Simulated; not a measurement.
# Where V_Zn puts its levels in the gap of ZnS (F-43m)

Aim: at which Fermi levels does V_Zn in ZnS (F-43m) change its charge? The model is a cell of 54 host atoms with 1 Zn taken out.

Calculated with an electronic-structure code; place-levels on r2SCAN runs: charge-transition levels and formation energies with image-charge correction and potential alignment at the atomic sites; PAW set soft_1.

## Step 1: Set-up

The cell holds 53 atoms: 26 Zn and 27 S. Its edges and angles: a = 11.778 Å, b = 11.778 Å, c = 11.778 Å, α = 60.0°, β = 60.0°, γ = 60.0°. It derives from ZnS (space group F-43m). Nearest the centre at fractional (0.667, 0.333, 0.667): S22 at 2.40 Å, S28 at 2.40 Å, S24 at 2.40 Å, S40 at 2.40 Å, Zn37 at 3.93 Å, Zn35 at 3.93 Å, Zn41 at 3.93 Å, Zn29 at 3.93 Å.

Structure file:

```xyz
53
Lattice="0.0000 8.3280 8.3280 8.3280 0.0000 8.3280 8.3280 8.3280 0.0000" Properties=species:S:1:pos:R:3 pbc="T T T"
Zn    0.0000    0.0000    0.0000
S     4.1640    4.1640    4.1640
Zn    2.7760    2.7760    0.0000
S     6.9400    6.9400    4.1640
Zn    5.5520    5.5520    0.0000
S     9.7161    9.7161    4.1640
Zn    2.7760    0.0000    2.7760
S     6.9400    4.1640    6.9400
Zn    5.5520    2.7760    2.7760
S     9.7161    6.9400    6.9400
Zn    8.3280    5.5520    2.7760
S    12.4921    9.7161    6.9400
Zn    5.5520    0.0000    5.5520
S     9.7161    4.1640    9.7161
Zn    8.3280    2.7760    5.5520
S    12.4921    6.9400    9.7161
Zn   11.1041    5.5520    5.5520
S    15.2681    9.7161    9.7161
Zn    0.0000    2.7760    2.7760
S     4.1640    6.9400    6.9400
Zn    2.7760    5.5520    2.7760
S     6.9400    9.7161    6.9400
Zn    5.5520    8.3280    2.7760
S     9.7161   12.4921    6.9400
Zn    2.7760    2.7760    5.5520
S     6.9400    6.9400    9.7161
Zn    5.5520    5.5520    5.5520
S     9.7161    9.7161    9.7161
Zn    8.3280    8.3280    5.5520
S    12.4921   12.4921    9.7161
Zn    5.5520    2.7760    8.3280
S     9.7161    6.9400   12.4921
Zn    8.3280    5.5520    8.3280
S    12.4921    9.7161   12.4921
Zn   11.1041    8.3280    8.3280
S    15.2681   12.4921   12.4921
Zn    0.0000    5.5520    5.5520
S     4.1640    9.7161    9.7161
Zn    2.7760    8.3280    5.5520
S     6.9400   12.4921    9.7161
Zn    5.5520   11.1041    5.5520
S     9.7161   15.2681    9.7161
Zn    2.7760    5.5520    8.3280
S     6.9400    9.7161   12.4921
Zn    5.5520    8.3280    8.3280
S     9.7161   12.4921   12.4921
S    12.4921   15.2681   12.4921
Zn    5.5520    5.5520   11.1041
S     9.7161    9.7161   15.2681
Zn    8.3280    8.3280   11.1041
S    12.4921   12.4921   15.2681
Zn   11.1041   11.1041   11.1041
S    15.2681   15.2681   15.2681
```

Known beforehand: the electronic dielectric constant, 6.09, and the static one, 9.21, computed on the host (DFPT, PBEsol, on the r2SCAN cell), and a cell off the functional's own equilibrium shifts the ionic part.

The relaxed host is scaled by +3.0 % along all axes; the dielectric constants are those of the unstrained host.

The cell's shortest repeat is 11.8 Å.

## Step 2: The runs of each charge state

Levels follow from differences of total energies between charge states, each relaxed by itself.

Each atom starts 0.05 Å or so off its site in a random direction: a symmetric start keeps its symmetry, and would miss off-centre moves and Jahn–Teller distortions. Forces are taken at one point at (¼, ¼, ¼). The cell holds 2 electrons more than the neutral one, with a uniform background that keeps it neutral on the whole.

The sampling was tested on the host first: at the k-points planned (1x1x1 shifted 0.25 0.25 0.25) its energy lies 0.043 eV an atom from the dense-mesh value, so the final energies take a denser sampling.

One state's input; the others differ in charge, spin, start and seed, and in occupations where the table says so.

File qm2.relax/input.yaml:

```yaml
crystal:
  lattice:
    - [0.0, 2.77601606, 2.77601606]
    - [2.77601606, 0.0, 2.77601606]
    - [2.77601606, 2.77601606, 0.0]
  atoms:
    - { symbol: Zn, position: [0.0, 0.0, 0.0] }
    - { symbol: S, position: [0.75, 0.75, 0.75] }
  supercell: [3, 3, 3]
  defects: [{ vacancy: 46 }]
total_charge: -2
basis:
  ecutwfc: 500
  xc_grid: 2
hamiltonian:
  xc: r2scan
  pseudopotentials: { kind: paw, paw: { folder: soft_1 } }
kpoints:
  mp_grid: { grid: [1, 1, 1], shift: [0.25, 0.25, 0.25] }
scf:
  occupations: { method: fixed }
  max_iter: 100
output:
  forces: true
  charged_corrections: { epsilon: 6.09, static_epsilon: 9.21 }
relax:
  f_tol: 0.02
  max_steps: 80
  random_displacement: { amplitude: 0.05, seed: 7402 }
checkpoint:
  write: "../qm2.relax.run"
  compress: false
  write_wavefunctions: true
  write_every: 100000
```

Command:

```
dft run input.yaml --threads 4 --pin off --max-ram 15073MiB --backend cpu --events-out ev --progress --plain --runs-dir out
```

Defect states can disperse in a cell of this size, so the energy is taken again at a 2×2×2 shifted mesh, on the relaxed structure.

The run of this state that the levels use, under r2SCAN:

File qm2.point/input.yaml:

```yaml
crystal:
  checkpoint: "../qm2.relax.run"
  host: checkpoint
total_charge: -2
basis:
  ecutwfc: 500
  xc_grid: 2
hamiltonian:
  xc: r2scan
  pseudopotentials: { kind: paw, paw: { folder: soft_1 } }
kpoints:
  mp_grid: { grid: [2, 2, 2], shift: [0.5, 0.5, 0.5] }
scf:
  occupations: { method: fermi_dirac, width: 0.01 }
  max_iter: 100
output:
  forces: true
  eigenvalues: true
  charged_corrections:
    epsilon: 6.09
    static_epsilon: 9.21
    defect_position: [0.666667, 0.333333, 0.666667]
  eigenstates: { localisation: true }
  populations: true
checkpoint:
  read: "../qm2.relax.run"
  write: "../qm2.point.run"
  compress: false
  write_wavefunctions: false
  write_every: 100000
```

Relaxations under r2SCAN at one point at (¼, ¼, ¼); times on 4 threads of Arm Neoverse V2, shared host:

```tsv
charge	moment (μB)	occupations	outcome	steps	largest displacement against the far atoms (Å)	time
−2	0	fixed	converged	4	0.09	2 min
−1	1	fixed	not converged	1	-	8.3 min
−1	1	fermi-dirac	converged	5	0.16	9.7 min
0	0	fixed	not converged	-	-	2.8 min
0	0	fermi-dirac	converged	7	0.19	6.3 min
+1	1	fixed	converged	7	0.38	12 min
0	2	fixed	converged	6	0.26	14 min
```

Single points under r2SCAN at a 2×2×2 shifted mesh; times on 4 threads of Arm Neoverse V2, shared host:

```tsv
charge	moment (μB)	occupations	outcome	time
−2	0	fermi-dirac	converged	3 min
−1	1	fermi-dirac	converged	9.5 min
0	0	fermi-dirac	converged	4.9 min
+1	1	fermi-dirac	converged	8.9 min
0	2	fermi-dirac	converged	8.5 min
```

Distances (Å) from the ideal centre to the nearest atoms after relaxation with r2SCAN:

```tsv
charge	moment (μB)	1.	2.	3.	4.	5.	6.
−2	0	S 2.44	S 2.47	S 2.48	S 2.48	Zn 3.87	Zn 3.87
−1	1	S 2.43	S 2.55	S 2.56	S 2.57	Zn 3.87	Zn 3.87
0	0	S 2.41	S 2.59	S 2.60	S 2.60	Zn 3.86	Zn 3.86
0	2	S 2.41	S 2.65	S 2.66	S 2.66	Zn 3.86	Zn 3.86
+1	1	S 2.65	S 2.66	S 2.67	S 2.79	Zn 3.93	Zn 3.93
```

## Step 3: Levels against the band edges, r2SCAN

A charged cell interacts with its images and the background, and its potential has another zero than the host's. place-levels removes the first by a point-charge model, screened by the static dielectric constant since the ions have relaxed around the charge, and the second by comparing potentials at atoms far from the defect.

The host is a run of the defect-free crystal in the same cutoffs, grids and k-points, so that basis and sampling errors cancel in part in the differences. The host is run in a cell of 2 atoms on a matching mesh. Its band edges are searched through the zone by a band path, so the gap is smaller than, or equal to, that on the mesh. Chemical potentials are energies per atom of Zn (hcp), run with the same functional and cutoff.

File levels.point.yaml:

```yaml
host:
  run: host.point.run
states: [qm2.point.run, qm1_M1.point.run, q0.point.run, qp1_M1.point.run, q0_M2.point.run]
geometry_from:
  qm2.point.run: qm2.relax.run
  qm1_M1.point.run: qm1_M1.relax_smeared.run
  q0.point.run: q0.relax_smeared.run
  qp1_M1.point.run: qp1_M1.relax.run
  q0_M2.point.run: q0_M2.relax.run
  host.point.run: host.relax.run
chemical_potentials:
  Zn:
    energy: -3325.676395
    dataset: "<sha256 of the dataset>"
epsilon: 6.09
static_epsilon: 9.21
vertical:
  - { from: qm2.point.run, to: qm2.point_neutral.run }
  - { from: qm1_M1.point.run, to: qm1_M1.point_neutral.run }
  - { from: qp1_M1.point.run, to: qp1_M1.point_neutral.run }
```

Command:

```
dft place-levels levels.point.yaml -- --threads 4 --pin off --max-ram 15073MiB
```

Numbers of over 12 decimals in the logs are rounded to 6 here.

Output:

```text
[... repeated set-up lines and file paths are left out, and long positions are rounded to six places ...]
(+1/0) 0.187 eV beneath the valence edge, in the valence band
(0/-1) 0.369 eV above the valence edge, 1.928 eV under the conduction edge
(-1/-2) 0.795 eV above the valence edge, 1.501 eV under the conduction edge
formation energy of charge +1: +4.830 eV with the Fermi level at the valence edge
formation energy of charge 0: +4.643 eV with the Fermi level at the valence edge
formation energy of charge -1: +5.012 eV with the Fermi level at the valence edge
formation energy of charge -2: +5.807 eV with the Fermi level at the valence edge
vertical -2 to 0: no energy, since no alignment is typed
  the change from vertical[0].from (qm2.point.run) to vertical[0].to (qm2.point_neutral.run): by its potential at epsilon 6.09 it stands at 0.585 0.252 0.586, with an rms radius of about 3.8 Å (2.2 2.2 2.2 Å across the planes of the cell's vectors); [...]
vertical -1 to 0: no energy, since no alignment is typed
  the change from vertical[1].from (qm1_M1.point.run) to vertical[1].to (qm1_M1.point_neutral.run): by its potential at epsilon 6.09 it stands at 0.556 0.223 0.558, with an rms radius of about 4.0 Å (2.3 2.3 2.3 Å across the planes of the cell's vectors); [...]
vertical +1 to 0: no energy, since no alignment is typed
  the change from vertical[2].from (qp1_M1.point.run) to vertical[2].to (qp1_M1.point_neutral.run): by its potential at epsilon 6.09 it stands at 0.591 0.257 0.590, with an rms radius of about 1.3 Å (0.7 0.7 0.7 Å across the planes of the cell's vectors); [...]
  edges by r2scan, gap 2.297 eV; the host is sampled to repeats of 23.56 Å
  the defect's cells are sampled to repeats of 23.56 Å, like sampling
  charge +1: -110975.2920 eV with its correction of -0.135 eV, at epsilon 9.21, aligned at sites: -0.3505 eV, mean over 19 atomic sites at or beyond 5.89 Å from the host's site at [0.6666, 0.3333, 0.6666] by the defect at [0.6667, 0.3333, 0.6667], with [...]
  charge 0: +0.000 eV for its dipole among its images, +0.000 omitted
  charge -1: -110966.1400 eV with its correction of +0.452 eV, at epsilon 9.21, aligned at sites: -0.2370 eV, mean over 19 atomic sites at or beyond 5.89 Å from the host's site at [0.6666, 0.3333, 0.6666] by the defect at [0.6667, 0.3333, 0.6667], with [...]
  states[1] (qm1_M1.point.run): levels filled in part (TS 0.006 eV): its energy is of no whole electron's
  charge -2: -110960.8594 eV with its correction of +1.210 eV, at epsilon 9.21, aligned at sites: -0.1747 eV, mean over 19 atomic sites at or beyond 5.89 Å from the host's site at [0.6666, 0.3333, 0.6666] by the defect at [0.6667, 0.3333, 0.6667], with [...]
  charge 0: states[2] (q0.point.run) stands 0.152 eV higher, with a moment of 0.00 μB against 2.00
  states[2] (q0.point.run): levels filled in part (TS 0.018 eV): its energy is of no whole electron's
  of states[3] (qp1_M1.point.run): its alignment with the host at atomic sites is doubtful: the mean over the far sites moves by -0.1779 eV from their farther parts to their nearer, more than 0.05 eV. [...]
  of states[4] (q0_M2.point.run): its alignment with the host at atomic sites is doubtful: the mean over the far sites moves by -0.1109 eV from their farther parts to their nearer, more than 0.05 eV. [...]
  of states[1] (qm1_M1.point.run): it parts from the run at its places by a charge that spreads by about 2.3 Å along one vector (1.7 Å or more is wide), by its potential at epsilon 6.09, taken for that of held ions (one typed too small widens it), where the [...]
  of states[0] (qm2.point.run): it parts from the run at its places by a charge that spreads by about 2.2 Å along one vector (1.7 Å or more is wide), by its potential at epsilon 6.09, taken for that of held ions (one typed too small widens it), where the cell [...]
  of states[2] (q0.point.run): its alignment with the host at atomic sites is doubtful: the mean over the far sites moves by -0.1059 eV from their farther parts to their nearer, more than 0.05 eV. [...]
  of vertical[0].from (qm2.point.run): it parts from the run at its places by a charge that spreads by about 2.2 Å along one vector (1.7 Å or more is wide), by its potential at epsilon 6.09, taken for that of held ions (one typed too small widens it), where [...]
  vertical[0].to (qm2.point_neutral.run): levels filled in part (TS 0.018 eV): its energy is of no whole electron's
  vertical[1].from (qm1_M1.point.run): levels filled in part (TS 0.006 eV): its energy is of no whole electron's
  of vertical[1].from (qm1_M1.point.run): stability_check_not_made; [...]
  vertical[1].to (qm1_M1.point_neutral.run): levels filled in part (TS 0.018 eV): its energy is of no whole electron's
  of vertical[2].from (qp1_M1.point.run): its moments are held at its close (magnetization.spin_locking), by a field of 0.019 eV a Bohr magneton, and its energy and levels are of the state that this holds: a run that lets them go can end lower; [...]
  vertical[2].to (qp1_M1.point_neutral.run): levels filled in part (TS 0.019 eV): its energy is of no whole electron's
```

Wall time 0.45 s (4 threads of Arm Neoverse V2, shared host).

Levels between the charges placed, in eV above the valence top:

```tsv
	gap (eV)	(+1/0)	(0/−1)	(−1/−2)
r2SCAN	2.30	-0.19	0.37	0.80
```

Corrections by state:

```tsv
charge	moment (μB)	image terms and alignment (eV)	band filling (eV)	ε used	over the lowest of its charge, as the program ranks them, band filling apart (eV)
+1	1.0	-0.135	-	9.21	0.000
0	2.0	0.000	-	-	0.000
−1	1.0	0.452	-	9.21	0.000
−2	0.0	1.210	-	9.21	0.000
0	0.0	0.000	-	-	0.152
```

The charged structures listed were also run neutral, and place-levels reads from each pair, by the potential or the spins, how wide the charge is by which they differ; that can be the carrier of either run.

```tsv
charge	rms radius (Å)	spread where it is widest against the cell (Å)	wide from (Å)	reading
+1	1.3	0.75	1.67	narrow
−1	4.0	2.32	1.67	wide
−2	3.8	2.22	1.67	wide
```

The neutral runs of these pairs need not share the spin of the lowest neutral state, and very wide values only mean spread over the cell.

From the program's caveats on the states, each cut to its opening words:

- charge +1 (1 μB): its alignment with the host at atomic sites is doubtful: the mean over the far sites moves by -0.1779 eV from their farther parts to their nearer, more than [...]
- charge +1 (1 μB): its moments are held at its close (magnetization.spin_locking), by a field of 0.019 eV a Bohr magneton, and its energy and levels are of the state that this [...]
- charge +1 (1 μB), 0 (2 μB), −1 (1 μB): flagged: stability check not made
- charge 0 (2 μB): its alignment with the host at atomic sites is doubtful: the mean over the far sites moves by -0.1109 eV from their farther parts to their nearer, more than [...]
- charge −1 (1 μB): it parts from the run at its places by a charge that spreads by about 2.3 Å along one vector (1.7 Å or more is wide), by its potential at epsilon 6.09, taken [...]
- charge −2: it parts from the run at its places by a charge that spreads by about 2.2 Å along one vector (1.7 Å or more is wide), by its potential at epsilon 6.09, taken [...]
- charge −2: its alignment with the host at atomic sites is doubtful: the mean over the far sites moves by +0.0844 eV from their farther parts to their nearer, more than [...]
- charge 0: its alignment with the host at atomic sites is doubtful: the mean over the far sites moves by -0.1059 eV from their farther parts to their nearer, more than [...]

Chemical potentials of the elements' reference phases, run alike. Formation energy by charge state (elemental references; gap 2.30 eV):

```tsv
charge	at valence top (eV)	at conduction bottom (eV)	correction included (eV)
+1	4.83	7.13	-0.14
0	4.64	4.64	0.00
−1	5.01	2.72	0.45
−2	5.81	1.21	1.21
```

Fermi level (eV), lowest formation energy (eV) and a bar from the least value:
```
     0.00       4.64 ##############################
     0.21       4.64 ##############################
     0.42       4.59 ##############################
     0.63       4.39 ############################
     0.83       4.14 ##########################
     1.04       3.72 ######################
     1.25       3.30 ##################
     1.46       2.88 ###############
     1.67       2.47 ###########
     1.88       2.05 #######
     2.09       1.63 ####
     2.30       1.21
```

## Step 4: What came out

| Quantity | Value |
| --- | --- |
| gap of the host | 2.30 eV (r2SCAN) |
| level (plus 1/0) | 0.19 eV below the valence top |
| level (0/minus 1) | 0.37 eV above the valence top |
| level (minus 1/minus 2) | 0.80 eV above the valence top |
| lowest of the charges placed, just above the valence top (0.02 eV) | 0 |
| lowest of the charges placed, just below the conduction bottom (0.02 eV) | −2 |
| lowest formation energy at mid-gap of the charges run, elemental references | 3.51 eV |

What this shows: Of the charges placed (−2, −1, 0 and +1), the lowest changes at 0.37 eV (0/−1) and 0.80 eV (−1/−2) above the valence top, in a gap of 2.30 eV. (0/−1) lies nearer to a band edge than the share of the finite-size correction in it (0.45 eV), and that correction holds for a localised charge alone. Charges below −2 were not placed, so these runs say nothing of levels that involve them. States placed: +1 at 1 μB; 0 at 2 μB and 0 μB; −1 at 1 μB; −2 at 0 μB. Other spin states or structures, where not listed, weren't placed. The program doubts the alignment of potentials for at least one state, a sign that the cell is small. Keep in mind: r2SCAN makes the gap too small and tends to spread out bound carriers; force components of up to 0.25 eV/Å remain in a run at the final settings.

[Logs are printed without paths, hosts, clocks, repeated set-up lines and the standing remarks that a program may print on its own settings, such as how far it seeks lower states.]

[Hosts, paths, dates, database ids (printed as entryN), source tags and the programs' standing remarks are cut or masked in the printed files.]

[Where a table of states has a column of steps, it counts the stored structures, which are thinned; the runs took as many ionic steps or more.]

[A defect's name tells the site on which it was built; relaxed atoms can leave that site.]

[For some hosts the program warned that the k-mesh of the response run may be too coarse for force constants and the static dielectric constant; such warnings are not shown here.]
